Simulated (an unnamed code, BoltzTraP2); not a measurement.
# Band extrema and thermoelectric coefficients of ZnCdSe2

Aim: where do the bands of ZnCdSe2 have their extrema, how heavy are electrons and holes, and what Seebeck coefficient follows?

Program: the unnamed code. Level of theory: DFT PBEsol, scalar-relativistic, plane waves, PAW. Results are calculated unless marked as measured.

Report form: the programs' logs are mostly left out.

## Step 1: The structure

The structure is trigonal, space group R3m (No. 160). Conventional cell: a = 4.225 Å, b = 4.225 Å, c = 20.751 Å, α = 90.00°, β = 90.00°, γ = 120.00°. Nearest to Zn lie 4 Se at 2.47 to 2.55 Å. Nearest to Cd lie 4 Se at 2.64 to 2.69 Å. Nearest to Se lie 3 Zn at 2.55 Å and 1 Cd at 2.69 Å. Nearest to Se lie 1 Zn at 2.47 Å and 3 Cd at 2.64 Å. Farther neighbours and most contacts between anions are not listed.

## Step 2: A first look on a coarse mesh

A cheap first run: it tells metal from semiconductor and sets the mesh and the occupations of what follows.

input.yaml reads:

```yaml
crystal:
  lattice:
    - [2.112477, 1.219639, 6.916836]
    - [-2.112477, 1.219639, 6.916836]
    - [0.0, -2.439278, 6.916836]
  atoms:
    - { symbol: Zn, position: [0.500196, 0.500196, 0.500196] }
    - { symbol: Cd, position: [0.999172, 0.999172, 0.999172] }
    - { symbol: Se, position: [0.869654, 0.869654, 0.869654] }
    - { symbol: Se, position: [0.380978, 0.380978, 0.380978] }
kpoints:
  mp_grid: { grid: [6, 6, 6] }
hamiltonian:
  xc: pbesol
scf:
  occupations: { method: gaussian, width: 0.1 }
output:
  forces: true
  stress: true
  eigenvalues: true
```

On the command line:

```bash
$ dft run input.yaml --threads 2 --pin off --max-ram 5120MiB --backend cpu --events-out ev --progress --plain --runs-dir out
```

Run time: 5.2 s. Hardware: 2 threads of Intel Xeon Platinum 8259CL at 2.50GHz (Skylake/Cascade Lake), shared host; peak memory 0.48 GiB.

This step gave:

* free energy: -22315.6979 eV
* pressure: -3.005 GPa
* energy per atom: -5578.9245 eV
* volume per atom: 26.73 Å³
* VBM k: 0, 0, 0
* CBM k: 0, 0, 0
* gap on the ground-state mesh: 0.5099 eV
* direct gap on the ground-state mesh: 0.5099 eV

Force by atom:

```csv
atom,x (eV/Å),y (eV/Å),z (eV/Å),size
Zn1,0.0000,0.0000,0.0000,0.0000
Cd2,0.0000,0.0000,-0.0480,0.0480
Se3,0.0000,0.0000,0.0560,0.0560
Se4,0.0000,0.0000,-0.0080,0.0080
```

The cell starts stretched (-3.0 GPa), and the mesh shows a gap of 0.51 eV.

## Step 3: Relaxing the structure

Band edges move by tens of meV for each per cent of volume, so cell and ions are relaxed before anything is read from the bands.

input.yaml, the sections that differ from step 2:

```yaml
kpoints:
  mp_grid: { grid: [12, 12, 12] }
scf:
  occupations: { method: gaussian, width: 0.02 }
output:
  forces: true
  stress: true
  eigenvalues: true
  write_density: true
  write_potential: true
  elf: true
  volumetric_format: npy
relax:
  adjacent_minimum: "off"
  f_tol: 0.005
  max_steps: 80
  cell: { stress_tol: 0.05 }
# crystal, hamiltonian: as in step 2
```

The job ended after 3.1 min (2 threads; peak memory 0.94 GiB; 6.2 min of CPU time).

Relaxation path:

```csv
step,energy less that of the first step (eV),largest force component (eV/Å),pressure (GPa),volume (Å³)
1,0.0000,0.0546,-3.01,106.93
2,-0.0566,0.2971,0.60,99.75
3,-0.0648,0.0720,-0.01,100.56
4,-0.0652,0.0023,-0.02,100.60
5*,-0.0638,0.0023,-0.02,100.60
```

Relaxation steps marked * repeat the geometry before them on a plane-wave basis chosen anew for their cell, so energy and pressure can jump there.

Forces are held to the 6 operations that the run works with; a distortion that breaks them can't arise in this run.

```csv
"conventional cell, symmetrised",before,after,change
a (Å),4.225,4.130,-2.2 %
b (Å),4.225,4.130,-2.2 %
c (Å),20.751,20.428,-1.6 %
volume (Å³/atom),26.73,25.15,-5.9 %
```

The atoms that moved most (Å, as changes of fractional coordinates times the final cell):

```csv
atom,dx,dy,dz,length
Cd2,0.000,0.000,-0.021,0.021
Se4,0.000,0.000,0.011,0.011
Zn1,0.000,0.000,0.008,0.008
```

Final coordinates:

```xyz
4
Lattice="2.0652 1.1923 6.8094 -2.0652 1.1923 6.8094 0.0000 -2.3847 6.8094" Properties=species:S:1:pos:R:3 pbc="T T T"
Zn    0.0000    0.0000   10.2263
Cd    0.0000    0.0000   20.3900
Se    0.0000    0.0000   17.7676
Se    0.0000    0.0000    7.7935
```

This step gave:

```
free energy                         : -22315.7675 eV
pressure                            : -0.01803 GPa
energy per atom                     : -5578.9419 eV
volume per atom                     : 25.15 Å³
gap on the ground-state mesh        : 0.6293 eV
direct gap on the ground-state mesh : 0.6293 eV
```

ELF in the ac plane of the conventional cell at fractional y = 0.000, with atoms of Zn and Cd and Se within 0.2 Å of it. It is the smooth field of the valence electrons, not physical close to the nuclei.

Ten even steps from '_' (0.01) to '@' (0.77), each cell a mean:
```
##**==::............::--++##
**++++==::..______..--==++++
**%%@@@@##==....::++%%@@@@##
++##@@@@##==::::::++%%@@@@**
####**==::::......::--++**##
________::--======::..______
____..--++##%%%%##**==::____
____..::--==========--::____
______................______
______....::::--::::..______
....::--++**######**==::....
____..::==##%%%%##**--::..__
__..::::::::::::::::::::....
%%%%##**--..______::++**##%%
==##@@@@##==....::**%%@@%%++
##%%@@%%++::::::::--##@@@@%%
++====::....::::::..::--====
________..::----::::..______
______::++##%%%%##**==..____
____..--++****##****==::____
______....::::::::::..______
______..::--------::..______
::::::--++##%%%%%%**==::::::
%%**==::--++####**==::--++##
```
Columns run along a (4.1 Å), rows up along c (20.4 Å), edges of the conventional cell, whose origin can differ from the input's. Atoms in or near the plane, at fractional coordinates: Zn at (0.00, 0.50), Cd at (0.00, 0.00), Se at (0.00, 0.87), Se at (0.00, 0.38).

Electrostatic potential energy in the ac plane of the conventional cell at fractional y = 0.000, with atoms of Zn and Cd and Se within 0.2 Å of it. With pseudopotentials it is smooth inside the atoms' cores, unlike the true potential.

Values in eV, 24 rows by 14 columns, each cell a mean:
```
-17 -15 -10   0   8  10  11  11  11   9   5  -5 -13 -16
  1   3   7   9  11  11  12  12  12  11  10   8   5   2
 -5  -8  -8   1   9  11  11  11  11  10   6  -4  -9  -6
 -4  -7  -9   0   8   9   8   8   9   9   5  -5  -9  -5
  5   7   9  10  10  10   9   9   9  10  10  10   8   6
 12  12  12  12  12  11  11  11  11  11  12  12  12  12
 12  12  12  11  10   9   8   7   8  10  11  12  12  12
 12  12  11  11   9   7   6   5   6   8  10  11  12  12
 12  12  11  11  10   9   8   7   8   9  10  11  11  12
 11  11  12  11  11  11  11  11  11  11  11  11  11  11
  4   6   8  10  10  10   9   8   9  10  10   9   7   5
-19 -18 -12   2   8   9   8   8   9   9   6  -5 -16 -18
-16 -14  -7   4   9  11  11  11  11  10   8  -1 -11 -16
 -2   0   5   9  11  12  12  12  12  11  10   7   2  -2
 -1  -5 -11  -2   8  10  11  11  11  10   5  -8  -9  -2
 -6  -7  -4   4   8   8   7   7   8   8   7   0  -6  -6
 10  10  10  10  10   9   7   7   8   9  10  11  10  10
 12  12  12  12  11  11  11  10  11  11  11  12  12  12
 12  12  12  11  10   9   8   8   9  10  11  12  12  12
 12  12  11  11   9   8   6   6   7   8  10  11  12  12
 12  12  12  11  11  10   9   9   9  10  11  11  12  12
 12  12  12  12  12  11  11  11  11  11  12  12  12  12
  3   5   8   9  10   9   8   8   9  10  10   9   6   4
-18 -17 -12  -1   7   9   9   9   9   8   4  -6 -15 -17
```
Columns run along a (4.1 Å; values clipped at the 3rd and 97th percentile), rows up along c (20.4 Å), edges of the conventional cell, whose origin can differ from the input's. Atoms in or near the plane, at fractional coordinates: Zn at (0.00, 0.50), Cd at (0.00, 0.00), Se at (0.00, 0.87), Se at (0.00, 0.38).

Valence density in the ac plane of the conventional cell at fractional y = 0.000, with atoms of Zn and Cd and Se within 0.2 Å of it. It is the smooth field of the valence electrons, not physical close to the nuclei.

Ten steps, logarithmic in the rise over the least value, from '_' (0 e/Å³) to '@' (23 e/Å³), each cell a mean:
```
%%##++::..__________..--**%%
::::....______________....::
%%**==::..__________..::++%%
@@##==::....______....--++%%
......________________......
____________________________
__________..........________
________......::....________
____________......__________
____________________________
....______..........______..
@@##--................::++%%
##++--..____________..::==##
--::....______________..::--
@@%%==::..________....--**@@
##++--::..............::==**
______________..____________
____________________________
__________..........________
________......::....________
____________....____________
____________________________
......__............__......
%%##++::..............--**%%
```
Columns run along a (4.1 Å), rows up along c (20.4 Å), edges of the conventional cell, whose origin can differ from the input's. Atoms in or near the plane, at fractional coordinates: Zn at (0.00, 0.50), Cd at (0.00, 0.00), Se at (0.00, 0.87), Se at (0.00, 0.38).

## Step 4: Tighter thresholds

The runs that follow take small differences, which need a base closer to rest than an ordinary relaxation gives.

input.yaml reads:

```yaml
crystal:
  lattice:
    - [2.0651905709, 1.192338332, 6.8093785144]
    - [-2.0651905709, 1.192338332, 6.8093785144]
    - [0.0, -2.384676664, 6.8093785144]
  atoms:
    - { symbol: Zn, position: [0.5005966692, 0.5005966692, 0.5005966692] }
    - { symbol: Cd, position: [0.9981311308, 0.9981311308, 0.9981311308] }
    - { symbol: Se, position: [0.8697626562, 0.8697626562, 0.8697626562] }
    - { symbol: Se, position: [0.3815095438, 0.3815095438, 0.3815095438] }
kpoints:
  mp_grid: { grid: [12, 12, 12] }
hamiltonian:
  xc: pbesol
scf:
  occupations: { method: fixed }
output:
  forces: true
  stress: true
  eigenvalues: true
relax:
  adjacent_minimum: "off"
  f_tol: 0.001
  max_steps: 60
  cell: { stress_tol: 0.01 }
```

Wall time 1.8 min (2 threads); peak memory 0.89 GiB.

Little changed from the start: no atom moved by 0.005 Å and no cell edge by 0.1 %.

Numbers from this step:

```
pressure                            : 2.84e-4 GPa
volume per atom                     : 25.14 Å³
gap on the ground-state mesh        : 0.6287 eV
direct gap on the ground-state mesh : 0.6287 eV
```

## Step 5: Band mesh and path

A mesh of 18×18×18 points at fixed density shows where the extrema lie and feeds the interpolation.

input.yaml reads:

```yaml
crystal:
  lattice:
    - [2.064653534, 1.1920282736, 6.8104820367]
    - [-2.064653534, 1.1920282736, 6.8104820367]
    - [0.0, -2.3840565472, 6.8104820367]
  atoms:
    - { symbol: Zn, position: [0.5005948253, 0.5005948253, 0.5005948253] }
    - { symbol: Cd, position: [0.9981002981, 0.9981002981, 0.9981002981] }
    - { symbol: Se, position: [0.8697771911, 0.8697771911, 0.8697771911] }
    - { symbol: Se, position: [0.3815276856, 0.3815276856, 0.3815276856] }
kpoints:
  mp_grid: { grid: [12, 12, 12] }
  band_path:
    path:
      - [[0.0, 0.0, 0.0], [-0.5, -0.5, -0.5], [-0.5, -0.18708998, -0.81291002]]
      - [[-0.18708998, 0.18708998, -0.5], [0.0, 0.0, -0.5], [0.0, 0.0, 0.0], [0.0, 0.34354499, -0.34354499]]
      - [[-0.34354499, 0.0, -0.65645501], [-0.5, 0.0, -0.5], [0.0, 0.0, 0.0]]
    npoints: 8
hamiltonian:
  xc: pbesol
scf:
  occupations: { method: gaussian, width: 0.01 }
  n_extra_bands: 10
output:
  eigenvalues: true
  boltztrap: { nscf_kmesh: [18, 18, 18] }
checkpoint:
  read: start.run
  write: ck
  compress: false
  write_wavefunctions: false
  write_every: 100000
```

Run time: 80 s. Hardware: 2 threads; peak memory 1.3 GiB; 2.6 min of CPU time.

The electronic bands at the labelled points (eV, zero at the Fermi level of the run; v1 is the highest filled band, c1 the lowest empty one):

```csv
point,v4,v3,v2,v1,c1,c2,c3,c4
Γ,-1.31,-0.51,-0.31,-0.31,0.31,2.08,5.29,5.31
halfway,-1.23,-1.23,-0.43,-0.43,1.26,2.20,5.04,5.46
T,-1.11,-1.11,-0.58,-0.58,1.66,2.44,4.92,5.61
halfway,-2.32,-2.12,-1.58,-1.29,3.13,3.51,4.24,4.59
H2,-3.28,-2.92,-2.02,-1.90,3.34,3.53,4.97,5.47
jump to H0,-3.28,-2.92,-2.02,-1.90,3.34,3.53,4.97,5.47
halfway,-3.16,-2.91,-2.22,-1.89,4.09,4.15,4.70,5.06
L,-2.77,-2.66,-2.15,-1.58,2.87,3.64,4.57,5.10
halfway,-2.70,-1.77,-1.12,-1.00,2.47,3.43,4.50,5.38
Γ,-1.31,-0.51,-0.31,-0.31,0.31,2.08,5.29,5.31
halfway,-2.96,-2.28,-1.69,-0.78,2.74,4.19,4.86,5.13
S0,-3.39,-2.88,-2.09,-1.88,3.24,4.00,4.73,5.44
jump to S2,-3.39,-2.88,-2.09,-1.88,3.24,4.00,4.73,5.44
halfway,-2.99,-2.33,-1.89,-1.47,2.70,2.88,3.90,5.26
F,-2.50,-2.47,-1.27,-1.12,1.88,2.51,3.12,5.90
halfway,-2.60,-1.96,-0.88,-0.75,1.94,3.29,4.83,5.64
Γ,-1.31,-0.51,-0.31,-0.31,0.31,2.08,5.29,5.31
```

On this path the gap is direct, 0.63 eV, with the valence top at Γ and the conduction bottom at Γ.

## Step 6: Effective masses

Central differences along 13 directions give the curvature at each extremum. Two step lengths are used, which the caption names.

input.yaml, the sections that differ from step 5:

```yaml
kpoints:
  mp_grid: { grid: [12, 12, 12] }
output:
  eigenvalues: true
  eigenstates:
    kpoints:
      - [0.0, 0.0, 0.0]
      - [0.002628799, -0.002628799, 0.0]
      - [0.001517738, 0.001517738, -0.003035475]
      - [0.008671375, 0.008671375, 0.008671375]
      - [0.002932044, -0.000785639, -0.002146405]
      - [0.000785639, -0.002932044, 0.002146405]
      - [0.007990429, 0.004272747, 0.006131588]
      - [-0.004272747, -0.007990429, -0.006131588]
      [... 98 more points cut here ...]
# crystal, hamiltonian, scf, checkpoint: as in step 5
```

Wall time 32 s (2 threads); peak memory 0.83 GiB; 64 s of CPU time.

Numbers from this step:

| Property | Result |
| --- | --- |
| gap | 0.6287 eV |
| least direct gap at the extrema | 0.6287 eV |

Principal masses from central differences at 0.008 and 0.03 1/Å; none where several bands meet, where no mass tensor could be fitted or where the gap at the point is too small for a parabola. Band extrema:

```csv
band,point,k1,k2,k3,valleys in the zone,degeneracy,E - E_VBM (eV),direct gap there (eV),m1 (m_e),m2 (m_e),m3 (m_e),DOS mass of one valley (m_e),conductivity mass (m_e),non-parabolicity (1/eV)
conduction,Γ,0,0,0,1,1,0.6287,0.6287,0.0635,0.0635,0.0738,0.0668,0.0666,1.4
valence,Γ,0,0,0,1,2,0,0.6287,-,-,-,-,-,-
```

Cartesian directions of the cell. Directional masses, by row:

```csv
band,point,branch from the edge,offset from the edge (eV),m along 100 (m_e),m along 010 (m_e),m along 001 (m_e),m along 110 (m_e),m along 101 (m_e),m along 011 (m_e),m along 111 (m_e)
conduction,Γ,1,0,0.0635,0.0635,0.0739,0.0635,0.0683,0.0683,0.0666
valence,Γ,1,0,0.92,0.919,1.49,0.92,1.19,2.87,0.775
valence,Γ,2,0,0.0628,0.0628,1.49,0.0628,0.121,0.114,0.0956
```

Band alignment, in eV, zero at the valence-band maximum:

```csv
,energy (eV)
conduction Γ,0.63
valence Γ,0.00
valence Γ,0.00
```

The refined gap is 0.629 eV, within a few meV of the value on the ground-state mesh.

[end of part 1 of 2]

[Launcher and loader lines and one remark on files are left out of these logs.]

[Logs are printed without paths, hosts, clocks, repeated set-up lines and the standing remarks that a program may print on its own settings, such as how far it seeks lower states.]

[Hosts, paths, dates, database ids (printed as entryN), source tags and the programs' standing remarks are cut or masked in the printed files.]
